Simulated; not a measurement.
# Charge state 0 of Cu_i (void) in GaN (F-43m), part 2 of 2

Wanted: the geometry of Cu_i (void) at charge 0 in GaN (F-43m), and the states that it brings. We take a cell of 54 host atoms with 1 Cu put in.

Plane-wave PAW DFT, r2SCAN; relaxation and single points of a defect supercell.

So far: Set-up; Relaxing the atoms, r2SCAN.

**3. Single point**

Level of this step: plane-wave PAW DFT, r2SCAN; single point of a neutral defect supercell on the structure relaxed with r2SCAN; PAW set soft_1.

This run also reports how far each state near the gap is spread, and the spin density at the nuclei.

The input, q0_M1.point/input.yaml:

```yaml
crystal:
  checkpoint: "../q0_M1.relax.run"
  host: checkpoint
basis:
  ecutwfc: 500
  xc_grid: 2
hamiltonian:
  xc: r2scan
  pseudopotentials: { kind: paw, paw: { folder: soft_1 } }
kpoints:
  mp_grid: { grid: [2, 2, 2], shift: [0.5, 0.5, 0.5] }
magnetization:
  spin_polarized: true
  initial_magnetization: 1
  spin_locking: { lock_magnetization: hard }
scf:
  occupations: { method: fixed }
  max_iter: 80
output:
  forces: true
  eigenvalues: true
  charged_corrections:
    epsilon: 6.0
    static_epsilon: 10.56
    defect_position: [0.25, 0.25, 0.916667]
  eigenstates: { localisation: true }
  populations: true
  efg: {}
  band_densities: [{ bands: [v1, v1] }, { bands: [c1, c1] }]
  write_density: true
  write_potential: true
  volumetric_format: npy
checkpoint:
  read: "../q0_M1.relax.run"
  write: "../q0_M1.point.run"
  compress: false
  write_wavefunctions: false
  write_every: 100000
```

Launch:

```
> dft run input.yaml --threads 4 --pin off --max-ram 15073MiB --backend cpu --events-out ev --progress --plain --runs-dir out
```

Numbers of over 12 decimals in the logs are rounded to 6 here.

What it wrote:

```text
[...]
crystal.checkpoint: the structure is that of <dir>, a `relax` run, at its step 5: its result, under r2scan at a charge of 0 e; 55 atoms read, 0 with a starting moment; crystal.structure_sha256 for this input is
[...]
Crystal: 55 atoms, lattice volume = 614.353 Å³
Basis set: ecut = 500 eV, 15593 PW (Γ), exchange–correlation on 144×144×144 points (8 copies of the dense FFT grid, shifted against one another)
Bands: 308, of which v1, the nominal top of the filled ones, is band 253 counted from 1 (252 counted from 0)
Symmetry: 1 space group operations
[...]
k-points: 4 of 8 (time reversal used)
[...]
Stability of the state it starts from, as read at its close in the collinear treatment: not read, because the mixer in use, unlike msr1, does not test its closes by its own steps (another_mixer); its run was given moments
Starting moments: Σ|m| = 1 μB on 55 of 55 sites; this step starts from the density that it was given
[...]
SCF iter   1: F=—  HF=-119385.753275 eV  |F-HF|=—  |Δ(HF+E_count)|=         —  Δρ=9.78e-7 (↑9.78e-7 ↓9.69e-7)  dr2=1.21e-8  dr2_τ=8.86e-11  dr2_m=2.34e-12  M=1.000 μB ∫|m|=1.088 μB  β_m=1.20  ethr=1.05e-11  ⟨swp⟩=3.0  Hψ=6086  notcnv=0
[...]
SCF iter   2: F=-119385.753275 eV  HF=-119385.753275 eV  |F-HF|=1.73e-8  |Δ(HF+E_count)|=   1.63e-8  Δρ=7.79e-7 (↑7.77e-7 ↓7.79e-7)  dr2=7.99e-9  dr2_τ=5.30e-11  dr2_m=9.86e-14  M=1.000 μB ∫|m|=1.088 μB  ethr=2.40e-12  ⟨swp⟩=5.5  Hψ=10635  notcnv=0
SCF 1 converged in 2 iterations: F = -119385.753275 eV  dr2 = 7.99e-9
[...]
this state was not tested for a lower state beside it, because the mixer in use, unlike msr1, does not test its closes by its own steps (another_mixer; see scf.mixing.algorithm and scf.lower_state_search)
SCF converged after 2 iterations
Magnetization: 1.0000 μB (253.0000 up, 252.0000 down)
Absolute magnetization: 1.0484 μB (∫|ρ↑−ρ↓|, with the PAW one-centre terms)
[...]
Per-site moments (μB) at R_I (Å): [(0.00251128, 0.801940), (0.027896, 0.802391), (0.00228748, 0.801969), [... 52 left out ...]
Free energy (F): -119385.753275 eV
[...]
Internal energy: -119385.753275 eV  (E = F + TS)
E sigma→0 (E₀):  -119385.753275 eV
Fermi energy:    13.022278 (↑ 13.487663, ↓ 10.386201) eV
[...]
--- Forces (eV/Å), atoms counted from 1 ---
  atom   1  Ga     0.00128628     0.00224760    -0.00020443
  atom   2  N      0.00066265     0.00125357    -0.00039512
  [... 4 atoms left out ...]
  atom   7  Ga     0.00252184    -0.00103468    -0.00133827
  atom   8  N     -0.00228816     0.00088770    -0.00060552
  [... 10 atoms left out ...]
  atom  19  Ga    -0.00098879     0.00006589    -0.00069999
  atom  20  N      0.00017256    -0.00046358     0.00019060
  [... 3 atoms left out ...]
  atom  24  N      0.00047603     0.00159910     0.00061057
  atom  25  Ga     0.00136812     0.00066343     0.00117307
  [... 3 atoms left out ...]
  atom  29  Ga    -0.00152566    -0.00153640     0.00269271
  atom  30  N     -0.00066820     0.00082435    -0.00174803
  [... 24 atoms left out ...]
  atom  55  Cu    -0.00153207    -0.00516606    -0.00082934
  max |Σ_I F_I| component: 5.04e-3 eV/Å
--- PAW observables at the nuclei: V_zz in 10²¹ V/m², potentials from the cell's mean, atoms counted from 1 ---
  [... 2 lines on atoms farther from the defect left out ...]
  atom   2  N  V_zz =    -0.715474   η = 0.2216   by run symmetry: allowed
            electrostatic potential = -518.268789 V   contact ρ = 1413.705295 e/Å³   contact ρ_s (e/Å³): all electrons +1.012106, valence +0.996742
  [... 8 lines on atoms farther from the defect left out ...]
  atom   7  Ga V_zz =   -12.445522   η = 0.0616   by run symmetry: allowed
[...]
atom   8  N  V_zz =    -0.877765   η = 0.3221   by run symmetry: allowed
[...]
atom  19  Ga V_zz =   -12.398141   η = 0.0575   by run symmetry: allowed
[...]
atom  20  N  V_zz =    -0.873955   η = 0.3335   by run symmetry: allowed
[...]
atom  24  N  V_zz =    -0.729928   η = 0.1794   by run symmetry: allowed
[...]
atom  25  Ga V_zz =   -13.268681   η = 0.0181   by run symmetry: allowed
[...]
atom  29  Ga V_zz =   -12.691530   η = 0.0665   by run symmetry: allowed
[...]
atom  30  N  V_zz =    -0.887702   η = 0.2898   by run symmetry: allowed
[...]
atom  55  Cu V_zz =    +0.493710   η = 0.1401   by run symmetry: allowed
[...]
--- Band table (eV; the first three rows and the last of 8) ---
[...]
[... further k-points left out ...]
--- Löwdin populations: 55 sites ---
  site symbol       q [e]    m [muB]
     0     Ga     12.1811     0.0126
     1      N      5.8152     0.0338
  [... 4 atoms left out ...]
     6     Ga     12.2932     0.0188
     7      N      5.8192     0.0338
  [... 10 atoms left out ...]
    18     Ga     12.2930     0.0187
    19      N      5.8189     0.0338
  [... 3 atoms left out ...]
    23      N      5.8161     0.0338
    24     Ga     12.2969     0.0213
  [... 3 atoms left out ...]
    28     Ga     12.2938     0.0189
    29      N      5.8203     0.0337
  [... 24 atoms left out ...]
    54     Cu     18.0657     0.0202
  spilling = 0.001741 (of n_electrons = 505.000000)
--- Band densities, each state counted as filled ---
  window                                       electrons  max residual (eV)  cut levels
  bands: [v1, v1]                    1.000000 + 1.000000             1.8e-5           0
  bands: [c1, c1]                    1.000000 + 1.000000             2.9e-5           0
```

It took 2.7 min on 4 threads of Arm Neoverse V1, shared host; peak memory 5 GiB; 9.8 min of CPU time.

From eigenstates.tsv, first k-point; energies on the run's zero. The participation number counts the atoms that a state is spread over, of 55; bands count from 0.

| spin | band | energy (eV) | occupation | participation | largest share on | share |
| --- | --- | --- | --- | --- | --- | --- |
| down | 246 | 9.323 | 1.00 | 22.0 | Cu55 | 0.14 |
| down | 247 | 9.325 | 1.00 | 22.0 | Cu55 | 0.14 |
| down | 248 | 9.738 | 1.00 | 35.0 | N4 | 0.04 |
| down | 249 | 9.739 | 1.00 | 35.2 | N18 | 0.04 |
| down | 250 | 10.369 | 1.00 | 4.0 | Cu55 | 0.47 |
| down | 251 | 10.371 | 1.00 | 4.1 | Cu55 | 0.47 |
| down | 252 | 12.557 | 0.00 | 53.4 | N2 | 0.02 |
| down | 253 | 14.256 | 0.00 | 47.4 | Ga29 | 0.04 |
| down | 254 | 14.294 | 0.00 | 47.3 | Ga25 | 0.04 |
| down | 255 | 14.297 | 0.00 | 47.4 | Ga29 | 0.04 |
| down | 256 | 14.388 | 0.00 | 45.1 | Cu55 | 0.07 |
| up | 247 | 9.289 | 1.00 | 20.9 | Cu55 | 0.15 |
| up | 248 | 9.697 | 1.00 | 34.9 | N4 | 0.04 |
| up | 249 | 9.698 | 1.00 | 35.0 | N18 | 0.04 |
| up | 250 | 10.329 | 1.00 | 4.0 | Cu55 | 0.47 |
| up | 251 | 10.330 | 1.00 | 4.0 | Cu55 | 0.47 |
| up | 252 | 12.479 | 1.00 | 53.1 | N2 | 0.03 |
| up | 253 | 14.181 | 0.00 | 46.7 | Ga29 | 0.04 |
| up | 254 | 14.230 | 0.00 | 47.0 | Ga25 | 0.04 |
| up | 255 | 14.233 | 0.00 | 47.0 | Ga29 | 0.04 |
| up | 256 | 14.328 | 0.00 | 44.4 | Cu55 | 0.07 |
| up | 257 | 14.720 | 0.00 | 36.1 | Ga29 | 0.07 |

Löwdin populations of the atoms near the centre, and their excess over far atoms of the same element, which can also hold differences between inequivalent host sites (the log counts sites from 0):

| atom | distance from the centre (Å) | electrons | excess |
| --- | --- | --- | --- |
| Cu55 | 0.05 | 18.066 | - |
| Ga19 | 2.13 | 12.293 | 0.129 |
| Ga7 | 2.15 | 12.293 | 0.130 |
| Ga29 | 2.15 | 12.294 | 0.130 |
| Ga25 | 2.19 | 12.297 | 0.133 |
| N20 | 2.27 | 5.819 | 0.009 |
| N24 | 2.27 | 5.816 | 0.006 |
| N2 | 2.27 | 5.815 | 0.006 |

The atoms' spheres hold 0.61 of the 1 μB, none over 0.03 μB.

Isotropic hyperfine couplings from the contact spin densities (Fermi contact term with core polarisation, no dipolar part), the largest:

```
atom  isotope  distance from the centre (Å)  contact spin density (e/Å³)  A (MHz)
Cu55     63Cu                          0.05                         2.20    387.2
Ga25     69Ga                          2.19                         1.90    303.0
Ga29     69Ga                          2.15                         1.72    273.8
 Ga7     69Ga                          2.15                         1.71    272.0
Ga19     69Ga                          2.13                         1.70    271.2
 Ga1     69Ga                          3.74                        0.789    125.9
Ga11     69Ga                          3.74                        0.788    125.7
Ga23     69Ga                          3.74                        0.788    125.7
 Ga9     69Ga                          3.74                        0.740    118.0
Ga21     69Ga                          3.73                        0.740    118.0
```

Spin density in the ac plane at fractional y = 0.250, through the centre, with atoms of Cu within 0.45 Å of it.

Ten even steps from '0' (-2.68 × 1e-3 e/Å³) to '9' (5.39 × 1e-3 e/Å³), each cell a mean:
```
667982037866788766544566777
655783322765567776544456777
544465110454445676543345666
543335654653334566543334566
543333589964333455543333455
444333468875333344443333344
444444456666543444344433344
344555566556665544334444444
444566677656777655444444444
444456777655677765443444554
433345677654456666543334454
433334566643334566543333444
443333456543333455543333344
443333344544333344444333334
344444444444443344344443443
334555555444444444334555444
444566666544455444444566655
544456776544445554444456766
543345677644344554433345776
543334578754334455443334677
653333467764333445443334567
665433456666433344444333456
567655566556654444444444555
568985578656776655444555666
```
Columns run along a (9.5 Å), rows up along c (9.5 Å). Atoms in or near the plane, at fractional coordinates: Cu at (0.25, 0.92).

Electrostatic potential energy in the ac plane at fractional y = 0.250, through the centre, with atoms of Cu within 0.45 Å of it. With pseudopotentials it is smooth inside the atoms' cores, unlike the true potential.

Ten even steps from '_' (-3 eV) to '@' (14 eV), each cell a mean:
```
::::--==________..==--::==**%%%%%%**::::::--##%%%%##++
##******::________::**####%%%%%%%%%%##++==++##%%%%%%%%
@@@@@@%%**__________**%%@@@@@@@@@@@@@@%%%%%%%%@@@@@@@@
%%@@@@@@@@**..______++@@@@@@@@%%%%%%%%@@@@@@@@@@%%%%%%
**%%@@@@@@@@##==::==##%%@@@@@@%%**++**%%@@@@@@@@%%**++
::--##@@@@@@%%**----++%%@@@@@@%%==::::--**@@@@@@##==::
**==--##@@@@%%**::..::==##@@@@%%==::**==--**@@@@%%==::
++**::==%%@@%%**::--==::==%%@@%%**::++**--==%%@@%%**::
::::::--##%%%%%%++::::::--##%%@@%%**::::::--##%%@@%%**
##++==**##%%@@%%%%**--::==##%%%%@@%%##++++**##%%@@@@%%
@@%%%%%%@@@@@@%%%%%%######%%%%%%%%@@@@%%%%%%@@@@@@@@@@
%%@@@@@@@@@@%%%%%%%%%%@@@@@@@@%%%%%%%%@@@@@@@@@@%%%%%%
**%%@@@@@@@@%%**++++##@@@@@@@@%%**++**##@@@@@@@@%%**++
::--**@@@@@@##--..::--**@@@@@@##==..::--**@@@@@@##==..
**==--##@@@@%%==::**==--##@@@@%%==::**==::**@@@@%%==::
++**::==%%@@%%**::++**::==%%@@%%**::++##----##@@%%**::
::::::--##%%@@%%**::::::--##%%@@%%**::::::--##%%@@%%**
##++++**##%%@@%%%%##++++**%%%%@@@@%%##++==**##%%%%@@%%
@@@@%%%%@@@@@@%%%%%%%%%%%%@@@@@@@@@@@@%%%%%%%%%%%%%%@@
%%@@@@@@@@@@@@%%##%%%%@@@@@@@@%%%%%%%%@@@@@@@@%%%%##%%
**%%@@@@@@@@%%##++==**%%@@@@@@%%**++**%%@@@@@@%%##++==
::==%%@@@@@@%%**::..::==%%@@@@##==..::--**%%@@%%**::..
==::==########**::::--::++%%@@%%==::**==::**%%%%**::::
--::::++::____::==..::::::##%%%%**::++##----##%%%%++::
```
Columns run along a (9.5 Å; values clipped at the 3rd and 97th percentile), rows up along c (9.5 Å). Atoms in or near the plane, at fractional coordinates: Cu at (0.25, 0.92).

Valence density in the ac plane at fractional y = 0.250, through the centre, with atoms of Cu within 0.45 Å of it. It is the smooth field of the valence electrons, not physical close to the nuclei.

Ten steps, logarithmic in the rise over the least value, from '_' (0 e/Å³) to '@' (48 e/Å³), each cell a mean:
```
........::++##++::......____________......____________
________..**@@@@**..__________________________________
__________--##@@##--__________________________________
____________::====::__________________________________
______________......__________________________________
..______________....______________......____________..
::::..__________......____________..::::..__________..
::::..__________....::..__________..::::..__________..
......____________......____________......____________
______________________________________________________
______________________________________________________
______________________________________________________
______________________________________________________
....____________......____________......____________..
::::..__________..::::..__________..::::..__________..
::::..__________..::::..__________..::::..__________..
......____________......____________......____________
______________________________________________________
______________________________________________________
______________________________________________________
______________________________________________________
..______________......____________....____________....
::..____________....::..__________..::::..________....
..........::::..........__________..::::..__________..
```
Columns run along a (9.5 Å), rows up along c (9.5 Å). Atoms in or near the plane, at fractional coordinates: Cu at (0.25, 0.92).

From the caveats of place-levels on the r2SCAN run of this state at a 2×2×2 shifted mesh, each cut to its opening words:

- charge 0 (1 μB): a band-filling correction moves a carrier to the host's band edge, which changes its energy by -1.049 eV
- charge 0 (1 μB): its alignment with the host at atomic sites is doubtful: the mean over the far sites moves by -0.1458 eV from their farther parts to their nearer, more than [...]
- charge 0 (1 μB): flagged: stability check not made

**4. Outcome**

| Property | Result |
| --- | --- |
| charge | 0 |
| total moment | 1.00 μB, locked in the input |
| energy gained in the first finished relaxation of this state as set up | 4.37 eV, from the start as set up |
| largest displacement from the places given at the start | 0.23 Å |
| neighbours of Cu55 | Ga 2.14, Ga 2.16, Ga 2.16, Ga 2.16, N 2.24, N 2.25, N 2.25, N 2.29, N 2.30, N 2.31 Å |
| states at the filling edge | highest filled above lowest empty |

**Reading.** At charge 0 the cell relaxes by 4.37 eV from its start (a figure that depends in part on that start) in its first finished relaxation; after the last one (r2SCAN) atoms stand up to 0.23 Å from the places given at the start. place-levels (r2SCAN) holds charge 0 at 1 μB, and puts (+1/0) at 2.20 eV (with band filling) above the valence top, with a gap of 2.17 eV. The energy fell by 4.371 eV from the randomly displaced start; against the sites as typed, Ga25 ends farthest off, by 0.23 Å, once the mean shift is taken out. Under r2SCAN at a 2×2×2 shifted mesh, the highest filled level lies above the lowest empty one, over k-points or spin channels, which fixed occupations don't describe. Under r2SCAN at a 2×2×2 shifted mesh, the place-levels run that reads this state adds a band-filling term of -1.05 eV, which it does where it finds carriers beyond a band edge of the host. Under r2SCAN the spin or a carrier reads as spread out; as far as it is, those hyperfine couplings shrink as the cell grows and aren't those of a centre alone. What this leaves open: r2SCAN makes the gap too small and tends to spread out bound carriers.

[Logs are printed without paths, hosts, clocks, repeated set-up lines and the standing remarks that a program may print on its own settings, such as how far it seeks lower states.]

[Hosts, paths, dates, database ids (printed as entryN), source tags and the programs' standing remarks are cut or masked in the printed files.]

[A defect's name tells the site on which it was built; relaxed atoms can leave that site.]

[For some hosts the program warned that the k-mesh of the response run may be too coarse for force constants and the static dielectric constant; such warnings are not shown here.]
